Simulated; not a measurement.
# Bands by layer and vacuum level of the (001) face of hcp Mg (6-atom slab)

How far below the vacuum do the levels of the (001) face of hcp Mg (6-atom slab) lie, and where along the normal do they sit?

What experiments report for this system:
- Work function, clean Mg(0001) work function: 3.84 eV (clean Mg surface, quoted literature value; literature value quoted for comparison; surface orientation of the measured sample not stated explicitly). Quoted in “O adsorption and incipient oxidation of the Mg(0001) surface”, 2003, arxiv:cond-mat/0307038.
- Relaxation, expansion of first interlayer distance relative to bulk spacing: 1.7 % (clean Mg(0001), quoted literature value; literature value quoted for comparison; temperature not stated). Quoted in “O adsorption and incipient oxidation of the Mg(0001) surface”, 2003, arxiv:cond-mat/0307038.

Program: an electronic-structure code. Level of theory: DFT, PBEsol, plane-wave PAW, scalar-relativistic; PAW set soft_1. Results are calculated unless marked as measured.

## Step 1: Set-up

The structure is hexagonal, space group P6_3/mmc (No. 194). The conventional cell has a = 3.209 Å, b = 3.209 Å, c = 5.210 Å, α = 90.00°, β = 90.00°, γ = 120.00°. Nearest to Mg lie 12 Mg at 3.20 to 3.21 Å.

## Step 2: The crystal that the slab is cut from

The crystal itself, as given and without relaxation, is the reference for what the surface changes.

The input, input.yaml:

```yaml
crystal:
  lattice:
    - [3.2093, 0.0, 0.0]
    - [-1.60465, 2.7793353284, 0.0]
    - [0.0, 0.0, 5.2103]
  atoms:
    - { symbol: Mg, position: [0.6666666667, 0.3333333333, 0.75] }
    - { symbol: Mg, position: [0.3333333333, 0.6666666667, 0.25] }
kpoints:
  mp_grid: { grid: [18, 18, 8] }
scf:
  occupations: { method: fermi_dirac, width: 0.05 }
  n_extra_bands: 12
hamiltonian:
  xc: pbesol
  pseudopotentials: { kind: paw, paw: { folder: soft_1 }, xc_functional: pbe }
output:
  forces: true
  stress: true
  dos:
    projected: true
    de: 0.05
    e_range: [-30, 12]
    nscf_kmesh: { grid: [18, 18, 12] }
```

The run is started by

```
$ dft run input.yaml --threads 4 --pin off --max-ram 14336MiB --backend cpu --events-out ev --progress --plain --runs-dir out
```

Numbers of over 12 decimals in the logs are rounded to 6 here.

What it wrote:

```text
scf.n_extra_bands = 12 over 10 filled bands (N_el = 20.0): the run solves 22 bands
Engine: dft, x86_64-unknown-linux-gnu
Pseudopotentials: kind: paw
Pseudopotential: Mg, paw, valence charge 10, recommended cutoff 420 eV (normal), soft_1/Mg.paw
Functional definition: PBEsol
  exchange = pbesol_x
  correlation = pbesol_c
Crystal: 2 atoms, lattice volume = 46.474 Å³
Basis set: ecut = 420 eV, 941 PW (Γ), exchange–correlation on 48×48×72 points (8 copies of the dense FFT grid, shifted against one another)
Bands: 22, of which v1, the nominal top of the filled ones, is band 10 counted from 1 (9 counted from 0)
Symmetry: 24 space group operations
Space group: P63/mmc (ITA 194), of the structure as read, at distance tolerance 3.6e-5 Å
k-points: 185 of 2592
Non-local potential: Mg, projectors of the file, l = 0: 3, l = 1: 2, l = 2: 1
PAW form: soft (Blöchl's): semilocal exchange-correlation on the pseudo side does not see the compensation charge
PAW frozen core: Mg, regenerated for the run's functional, and the local potential with it (the file was generated under x = pbe(κ = 0.804, μ = 0.219515), c = pbe(β = 0.066725))
PAW one-centre angular grid: Mg, 110 points (default); XC on 64 Gauss nodes
Initial density: superposition of atomic densities (chi_scale 0.1, normalization cell)
Initial wavefunctions: pseudopotential atomic-orbital guess
Functional: x = pbesol(κ = 0.804, μ = 0.123457), c = pbesol(β = 0.046)
SCF iter   1: F=—  HF=-3824.132639 eV  |F-HF|=—  |Δ(HF+E_count)|=         —  Δρ=1.38e-2  dr2=1.19e-1  ethr=3.10e-3  ⟨swp⟩=6.0  Hψ=19351  notcnv=0  defer=412
preconditioner: auto → none  [metal: Δε(μ)=0.016 eV  Ē_g=12.561 eV  σ=0.050 eV  W_gap=0.08  n_scr=8 (ndim 8)  ℏωp=10.9 eV  f_vac=0.000  D(μ)=0.95/eV (n_scr^D=2)  sad-step TF]
SCF iter   2: F=—  HF=-3824.121400 eV  |F-HF|=—  |Δ(HF+E_count)|=   1.12e-2  Δρ=9.69e-3  dr2=6.06e-2  ethr=5.94e-4  ⟨swp⟩=2.0  Hψ=6826  notcnv=0  defer=851
SCF iter   3: F=—  HF=-3824.103374 eV  |F-HF|=—  |Δ(HF+E_count)|=   1.80e-2  Δρ=1.64e-3  dr2=1.70e-3  ethr=3.03e-4  ⟨swp⟩=2.0  Hψ=4479  notcnv=0  defer=876
SCF iter   4: F=—  HF=-3824.103001 eV  |F-HF|=—  |Δ(HF+E_count)|=   3.73e-4  Δρ=1.42e-4  dr2=3.31e-6  ethr=8.51e-6  ⟨swp⟩=2.7  Hψ=5251  notcnv=0  defer=878
SCF iter   5: F=—  HF=-3824.103006 eV  |F-HF|=—  |Δ(HF+E_count)|=   4.74e-6  Δρ=1.34e-5  dr2=2.95e-8  ethr=5.00e-10  ⟨swp⟩=8.7  Hψ=22758  notcnv=0
SCF iter   6: F=-3824.103006 eV  HF=-3824.103006 eV  |F-HF|=1.24e-9  |Δ(HF+E_count)|=   1.28e-8  Δρ=2.15e-6  dr2=8.07e-10  ethr=1.47e-10  ⟨swp⟩=2.2  Hψ=9935  notcnv=0
SCF 1 converged in 6 iterations: F = -3824.103006 eV  dr2 = 8.07e-10
  greatest PAW one-centre occupation: 1.000 electrons in one spin orbital (limit 2), on the Mg atom at site 1 (counted from 0), in its partial waves of l = 0
NSCF: frozen V_eff on 259 k-points
SCF converged after 6 iterations
Free energy (F): -3824.103006 eV
Harris-Foulkes:  -3824.103006 eV  (|F-HF|=1.24e-9)
Internal energy: -3824.095514 eV  (E = F + TS)
E sigma→0 (E₀):  -3824.099260 eV
Entropy (-TS):   -0.007492 eV (-3.746 meV/atom)
Fermi energy:    5.467555 eV
--- Per-component energies (eV) ---
  E_band       = -715.523223
  E_kinetic    = 138.148323
  E_local      = -3437.495480  (includes V_loc(G=0)·N_el)
  E_nonlocal   = 391.999874
  E_hartree    = 1172.017015
  E_xc         = -51.219468
  E_vxc        = -66.369341  (∫ρ·V_xc dr)
  E_paw        = -580.271394  (= ΣΔE_a)
  E_vpaw       = -85.839883  (= ΣTr[D̂ρ^β])
  E_aug_tail   = -0.000286  (compensation charges beyond the density's cutoff)
  E_ewald      = -1457.391822
  E_core_change = 0.117725  (= ΣΔE_core)
  E_smearing   = -0.007492  (= −TS)
  E_closure    = -0.000000  (closes the sum)
  Σ components = -3824.103006   (vs F -3824.103006, Δ=0.00e0)
--- Forces (eV/Å), atoms counted from 1 ---
  atom   1  Mg     0.00000000    -0.00000000     0.00000000
  atom   2  Mg     0.00000000     0.00000000     0.00000000
  max |Σ_I F_I| component: 4.63e-18 eV/Å
--- Stress (GPa, compression-positive) ---
       -0.973124       0.000000       0.000000
        0.000000      -0.973124       0.000000
        0.000000       0.000000      -1.462993
  P = ⅓ Tr σ = -1.1364 GPa (-11.364 kbar)
--- Band table (eV; the first three rows and the last of 185) ---
  k-point 0: bands = [... 6 lower, -37.1291, -37.1291, -1.4092, 3.8046, 4.2250, 16.3166, 16.3166, 16.4105, ... 8 higher]
  k-point 1: bands = [... 6 lower, -37.1293, -37.1293, -1.3221, 2.7530, 5.4271, 16.2928, 16.3856, 16.3856, ... 8 higher]
  k-point 2: bands = [... 6 lower, -37.1298, -37.1298, -1.0614, 1.6705, 6.9604, 14.3965, 16.5853, 16.5853, ... 8 higher]
  k-point 184: bands = [... 6 lower, -37.1363, -37.1363, 5.6713, 5.6713, 6.1387, 6.1387, 6.9788, 6.9788, ... 8 higher]
```

Wall time 9.8 s (4 threads of Intel Xeon at 2.50GHz (Skylake/Cascade Lake), shared host); peak memory 0.44 GiB.

The column dr2 measures how far the density is from self-consistency, as an energy; F and HF (Harris–Foulkes) agree once it is small.

Numbers from this step:

```
free energy                                    : -3824.1030 eV
energy at zero smearing                        : -3824.0993 eV
smearing term TS                               : 0.007492 eV
Fermi energy                                   : 5.468 eV
symmetry operations                            : 24
pressure                                       : -1.136 GPa
zero of energy                                 : Fermi level
share of occupied states in no projected shell : 0.2742 of the occupied states in the window
DOS at the Fermi level                         : 0.7794 states/eV/cell
```

Maxima picked by a test of local sharpness, so broad peaks and shoulders can be missing; peaks within 0.45 eV of a curve's cut are left out. Valence peaks, by row:

| photon energy (eV) | binding energy (eV) | height (% of the maximum within 13 eV) | main shell | its share (%) |
| --- | --- | --- | --- | --- |
| 21.2 | 2.35 | 100 | Mg 3s | 91.54 |
| 40.8 | 1.3 | 100 | Mg 3s | 66.29 |
| 250 | 2.35 | 100 | Mg 3s | 91.16 |
| 1487 | 2.55 | 100 | Mg 3s | 98.35 |
| 9252 | 2.6 | 100 | Mg 3s | 99.72 |

The spectra weight each projected shell by its atomic cross section (Dirac–Hartree–Slater) and angular factor, for unpolarised light with the analyser at 54.7° from the beam. Broadening, on top of any smearing of the DOS itself: a Gaussian of 0.45 eV and a Lorentzian of 0.2 eV plus 0.08 times the binding energy (full widths), Fermi edge at 20 K. Curves are cut 10 eV under the photon energy, above any shell that the free atom's threshold puts out of reach, or at the lower edge of the window: 8.3 eV at 21.2 eV, 8.3 eV at 40.8 eV, 8.3 eV at 250 eV, 8.3 eV at 1486.7 eV and 8.3 eV at 9251.7 eV. Dipole terms alone, which is rough above 3 keV; no background, satellites or final-state effects.

How the area divides among the shells (%):

| shell | 21.2 eV | 40.8 eV | 250 eV | 1486.7 eV | 9251.7 eV |
| --- | --- | --- | --- | --- | --- |
| Mg 3s | 89.3 | 82.7 | 88.8 | 97.4 | 99.5 |
| Mg 3p* | 10.7 | 17.3 | 11.2 | 2.6 | 0.5 |

Cross sections used, in Mb an electron:

| shell | 21.2 eV | 40.8 eV | 250 eV | 1486.7 eV | 9251.7 eV |
| --- | --- | --- | --- | --- | --- |
| Mg 3s | 0.12 | 0.085 | 0.0069 | 1.8e-4 | 1.4e-6 |
| Mg 3p* | 0.039 | 0.047 | 0.0023 | 1.3e-5 | 1.7e-8 |

At the Fermi level the DOS is 0.78 states/eV a cell.

## Step 3: Relaxation

System of this step: Mg. The cell holds 6 atoms: 6 Mg. Its edges and angles: a = 3.209 Å, b = 3.209 Å, c = 29.026 Å, α = 90.0°, β = 90.0°, γ = 120.0°. It derives from Mg. How the cell was made: stoichiometric; both faces alike. Regions: L1, 1 atom (1 Mg); L2, 1 atom (1 Mg); L3, 1 atom (1 Mg); rest, 3 atoms (3 Mg). Vacuum lies along c.

The cut or typed positions aren't at rest, and spectra shift with geometry, so the relaxation comes first. 2 atoms are held to stand for the bulk.

The input, input.yaml:

```yaml
crystal:
  lattice:
    - [3.2093, 0.0, 0.0]
    - [-1.60465, 2.7793353284, 0.0]
    - [0.0, 0.0, 29.02575]
  atoms:
    - { symbol: Mg, position: [0.333333333, 0.666666667, 0.72438266] }
    - { symbol: Mg, position: [0.666666667, 0.333333333, 0.634629596] }
    - { symbol: Mg, position: [0.333333333, 0.666666667, 0.544876532] }
    - { symbol: Mg, position: [0.666666667, 0.333333333, 0.455123468] }
    - { symbol: Mg, position: [0.333333333, 0.666666667, 0.365370404] }
    - { symbol: Mg, position: [0.666666667, 0.333333333, 0.27561734] }
kpoints:
  mp_grid: { grid: [12, 12, 1] }
scf:
  occupations: { method: fermi_dirac, width: 0.05 }
  n_extra_bands: 8
hamiltonian:
  xc: pbesol
  pseudopotentials: { kind: paw, paw: { folder: soft_1 }, xc_functional: pbe }
output:
  forces: true
  write_potential: true
  volumetric_format: []
relax:
  f_tol: 0.03
  max_steps: 45
  constraints: [{ sites: [2, 3] }]
```

What it wrote:

```text
[...]
Crystal: 6 atoms, lattice volume = 258.902 Å³
Basis set: ecut = 420 eV, 5125 PW (Γ), exchange–correlation on 48×48×400 points (8 copies of the dense FFT grid, shifted against one another)
Bands: 38, of which v1, the nominal top of the filled ones, is band 30 counted from 1 (29 counted from 0)
Symmetry: 12 space group operations
[...]
k-points: 19 of 144
[...]
SCF iter   1: F=—  HF=-11471.847057 eV  |F-HF|=—  |Δ(HF+E_count)|=         —  Δρ=1.14e-2  dr2=2.83e0  ethr=3.10e-3  ⟨swp⟩=12.1  Hψ=4167  notcnv=0  defer=3
[...]
SCF iter   6: F=-11471.594263 eV  HF=-11471.594265 eV  |F-HF|=1.76e-6  |Δ(HF+E_count)|=   6.29e-7  Δρ=1.06e-5  dr2=2.21e-6  ethr=3.75e-8  ⟨swp⟩=11.6  Hψ=5892  notcnv=0
SCF 1 converged in 6 iterations: F = -11471.594263 eV  dr2 = 2.21e-6
[...]
relax step   1: F+E_penalty+E_count = -11471.59426332 eV  Δ(F+E_penalty+E_count) = +0.000e0 eV  max|allowed force component| = 6.707e-2 eV/Å  Δτ_max = 0.0000 Å  (6 SCF iters, dr2 threshold 2.25e-5 eV, accepted)
[...]
iter 1 solved again at ethr=4.10e-5 eV; its pass at ethr=3.10e-3 eV (dr2=2.46e-2 eV) is discarded
[...]
SCF iter   6: F=-11471.600237 eV  HF=-11471.600237 eV  |F-HF|=2.90e-9  |Δ(HF+E_count)|=   3.09e-8  Δρ=9.66e-7  dr2=5.23e-9  ethr=1.67e-10  ⟨swp⟩=9.4  Hψ=4031  notcnv=0
SCF 2 converged in 6 iterations: F = -11471.600237 eV  dr2 = 5.23e-9
relax step   2: F+E_penalty+E_count = -11471.60023712 eV  Δ(F+E_penalty+E_count) = -5.974e-3 eV  max|allowed force component| = 1.401e-2 eV/Å  Δτ_max = 0.0631 Å  (6 SCF iters, accepted)
NSCF: frozen V_eff on 19 k-points
the band table was solved once a step of the walk had ended and its energy, with any forces and stress, was formed, with the checks that follow a solve (3885 applications of the Hamiltonian). They found nothing against the state; the energy, forces and stress were not computed again (output.eigenvalues in the input reference)
WARN: The output density's exchange-correlation potential varies sharply where the density is thin. Do not read a vacuum level from v_tot or v_xc, or from such a field of the output density. On a cell that repeats whose density bears no net charge and no dipole along the vacuum's axis use v_es (v_loc + v_h of the components); under efield.dipole_correction with no amplitude use v_es + v_field, which holds any externa [...]
SCF converged after 6 iterations
Free energy (F): -11471.600237 eV
[...]
Internal energy: -11471.570002 eV  (E = F + TS)
E sigma→0 (E₀):  -11471.585120 eV
Entropy (-TS):   -0.030235 eV (-5.039 meV/atom)
Fermi energy:    1.235619 eV
[...]
--- Forces (eV/Å), atoms counted from 1 ---
  atom   1  Mg     0.00000000     0.00000000    -0.01400666
  atom   2  Mg     0.00000000    -0.00000000    -0.00001040
  atom   3  Mg    -0.00000000     0.00000000    -0.07212084
  atom   4  Mg     0.00000000    -0.00000000     0.07212084
  atom   5  Mg    -0.00000000     0.00000000     0.00001040
  atom   6  Mg     0.00000000    -0.00000000     0.01400666
  max |Σ_I F_I| component: 1.04e-17 eV/Å
--- Band table (eV; the first three rows and the last of 19) ---
  k-point 0: bands = [... 26 lower, -4.4371, -3.5775, -2.4313, -1.0748, 0.1138, 1.8298, 3.2938, 4.4232, ... 4 higher]
  k-point 1: bands = [... 26 lower, -4.3027, -3.4441, -2.2991, -0.9431, 0.2393, 1.9565, 3.4199, 4.5516, ... 4 higher]
  k-point 2: bands = [... 26 lower, -3.9008, -3.0453, -1.9039, -0.5502, 0.6158, 2.3323, 3.7915, 4.9311, ... 4 higher]
  k-point 18: bands = [... 26 lower, 0.7636, 1.0940, 1.0940, 1.1096, 1.6404, 1.6404, 1.7217, 2.5027, ... 4 higher]
--- Relaxed structure (2 steps of the walk, 2 accepted, 0 SCFs on fresh bases) ---
  F+E_penalty+E_count = -11471.60023712 eV   max|allowed force component| = 1.401e-2 eV/Å
  atoms:
    - { symbol: Mg, position: [0.333333, 0.666667, 0.722208] }
    - { symbol: Mg, position: [0.666667, 0.333333, 0.632696] }
    - { symbol: Mg, position: [0.333333, 0.666667, 0.544876532] }
    - { symbol: Mg, position: [0.666667, 0.333333, 0.455123] }
    - { symbol: Mg, position: [0.333333, 0.666667, 0.367304] }
    - { symbol: Mg, position: [0.666667, 0.333333, 0.277792] }
```

Wall time 12 s (4 threads); peak memory 0.62 GiB; 35 s of CPU time.

The steps of the relaxation:

| step | energy less that of the first step (eV) | largest force component (eV/Å) |
| --- | --- | --- |
| 1 | 0.0000 | 0.0671 |
| 2 | -0.0060 | 0.0140 |

The run keeps the 12 symmetry operations that it works with, so distortions that break them were not tested.

The atoms that moved most (Å):

| atom | dx | dy | dz | length |
| --- | --- | --- | --- | --- |
| Mg1 | 0.000 | 0.000 | -0.063 | 0.063 |
| Mg6 | 0.000 | 0.000 | 0.063 | 0.063 |
| Mg2 | 0.000 | 0.000 | -0.056 | 0.056 |
| Mg5 | 0.000 | 0.000 | 0.056 | 0.056 |

Numbers from this step:

| Quantity | Value |
| --- | --- |
| free energy | -11471.6002 eV |
| energy at zero smearing | -11471.5851 eV |
| smearing term TS | 0.03023 eV |
| Fermi energy | 1.236 eV |
| symmetry operations | 12 |
| work function, upper face | 3.768 eV |
| work function, lower face | 3.768 eV |

The relaxation ends 1.0 meV an atom lower, with a largest force component of 0.014 eV/Å on the free atoms.

[end of part 1 of 3]

[Logs are printed without paths, hosts, clocks, repeated set-up lines and the standing remarks that a program may print on its own settings, such as how far it seeks lower states.]

[Hosts, paths, dates, database ids (printed as entryN), source tags and the programs' standing remarks are cut or masked in the printed files.]

[Maps of the electrostatic potential energy from the program leave out the sawtooth potential of an applied field or a dipole correction, so their vacuum need not be flat; work functions include it.]
